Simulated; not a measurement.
In doubt: masses and optical values from hybrid runs of this build are listed as unsure (in some of the runs), which bears on the screening that GW takes from such a start.

Two G0W0 runs on ZrO2 (P2_1/c).

```cif
data_structure
_symmetry_space_group_name_H-M 'P 1'
_symmetry_Int_Tables_number 1
_cell_length_a 5.1487
_cell_length_b 5.2023
_cell_length_c 5.3231
_cell_angle_alpha 90.000
_cell_angle_beta 99.164
_cell_angle_gamma 90.000
_cell_volume 140.76
loop_
_atom_site_label
_atom_site_type_symbol
_atom_site_fract_x
_atom_site_fract_y
_atom_site_fract_z
_atom_site_occupancy
Zr1 Zr 0.27620 0.03970 0.20900 1
Zr2 Zr 0.72380 0.53970 0.29100 1
Zr3 Zr 0.72380 0.96030 0.79100 1
Zr4 Zr 0.27620 0.46030 0.70900 1
O5 O 0.44900 0.75590 0.47920 1
O6 O 0.55100 0.25590 0.02080 1
O7 O 0.55100 0.24410 0.52080 1
O8 O 0.44900 0.74410 0.97920 1
O9 O 0.06940 0.33150 0.34630 1
O10 O 0.93060 0.83150 0.15370 1
O11 O 0.93060 0.66850 0.65370 1
O12 O 0.06940 0.16850 0.84630 1
```

The cell and positions come from the Crystallography Open Database and are kept as given unless a step says otherwise. PAW set soft_2, made with PBE.

The first (start r2SCAN, 4×4×4 mesh, 771 empty bands, screening to 180 eV; 1 × NVIDIA H100 80GB HBM3 (shared by 6 runs) with 3 threads of AMD EPYC 7R13 (Zen 3), shared host) gave, on its mesh: starting gap 4.17 eV, G0W0 gap 5.34 eV, RPA ε∞ (mean) 4.54, 2.9 min.

The second gave: starting gap 5.22 eV, G0W0 gap 5.77 eV, RPA ε∞ (mean) 3.99, 6.5 min.

Q: What was changed in the input? Choose among start, files, mesh, bands and cutoff, frequency model or another key.

Changed: start from r2SCAN to HSE06. A jump of this size in the start, with ε∞ moving the other way, marks another functional. Other changes could give like numbers; this is the one that was made.

Limits: not at the basis limit; no spin-orbit coupling.

[Paths, hosts, dates, memory and timing lines, banners, echoed tables and standing remarks are left out of the program output.]

[Logs are printed without paths, hosts, clocks, repeated set-up lines and the standing remarks that a program may print on its own settings, such as how far it seeks lower states.]

[Runs of the session that timed out or met a known fault of the program may be left out.]

[Cells called generated may have been cut or substituted from an entry of the Crystallography Open Database or the Materials Project.]

[Hosts, paths, dates, database ids (printed as entryN), source tags and the programs' standing remarks are cut or masked in the printed files.]
